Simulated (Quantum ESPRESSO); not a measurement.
# K: electronic free energy of the static lattice less the lowest against volume, fitted and tested on a withheld row

The database entry behind the starting cell lists a temperature near 5 K, so it need not match the best structure at ambient conditions.

System: K, 1 K in the cell, space group Im-3m. From the study “K (Im-3m): a volume series of phonon spectra”.

Method: DFT PBE+D3(BJ), scalar-relativistic, plane waves, GBRV ultrasoft pseudopotentials (Quantum ESPRESSO 7.5). Settings shared by all rows: cutoff 40 Ry, 10×10×10 k-mesh, Marzari-Vanderbilt occupations, smearing width 0.02 Ry, SCF threshold 1.00e-12 Ry. The printed pressures lie 0.59 GPa below −dE/dV of the same runs on average, in a series that spans 0.43 GPa: energy and stress disagree, as they do when the basis is incomplete, so the pressures are not converged, and volume, bulk modulus and expansion from the fit are rough.

Each row is one run; the cell is scaled evenly and the fractional positions agree within 0.0002.

Computed values, one withheld (times on 4 MPI ranks of Arm Neoverse V2, shared host):

```tsv
volume (Å³/atom)	electronic free energy of the static lattice less the lowest (meV/atom)	time
63.052	6.905	8.2 s
64.338	?	7.5 s
65.625	1.963	7.5 s
66.912	0.587	7.7 s
68.199	0.000	9 s
69.807	0.099	7 s
```

**Question.** Choose a law, fit it, and give the withheld electronic free energy of the static lattice less the lowest (volume = 64.338 Å³/atom).

**Law.** Energy against volume follows the Birch–Murnaghan form, which is a polynomial in the Eulerian strain: second order (which fixes B′ at 4), a parabola in t = (V/66.912)^(−2/3) − 1. In symbols, E = c0 + c1 t + c2 t², with electronic free energy of the static lattice less the lowest in meV/atom.

**Fit.** Least squares on 5 rows gives c0 = 0.6194, c1 = 74.6727 and c2 = 2005.07.

```tsv
volume (Å³/atom)	t	computed	fit	computed − fit
63.052	0.040407	6.905	6.9105	-0.0055
65.625	0.013032	1.963	1.9331	0.0299
66.912	0	0.587	0.6194	-0.0324
68.199	-0.012621	0.000	-0.0037	0.0037
69.807	-0.027842	0.099	0.0947	0.0043
```

The slope vanishes at t = -0.01862, so the minimum lies at V = 66.912 × (1 + t)^(−3/2) = 68.83 Å³/atom. There B = V d²E/dV² = (4/9)(1 + t)² (d²E/dt²) / V = 4 GPa.

**Prediction.** At volume = 64.338 Å³/atom, t = 0.026497, so the law predicts 4.0057 meV/atom. The computed value is 4.025 meV/atom, 0.0193 above the prediction. The row lies between fitted rows, so this is an interpolation. The miss is about equal to the rms residual of the fit, 0.0200.

[Logs are printed without paths, hosts, clocks, repeated set-up lines and the standing remarks that a program may print on its own settings, such as how far it seeks lower states.]

[Hosts, paths, dates, database ids (printed as entryN), source tags and the programs' standing remarks are cut or masked in the printed files.]

[A step with changed settings may run another functional than the one named; its input shows which.]
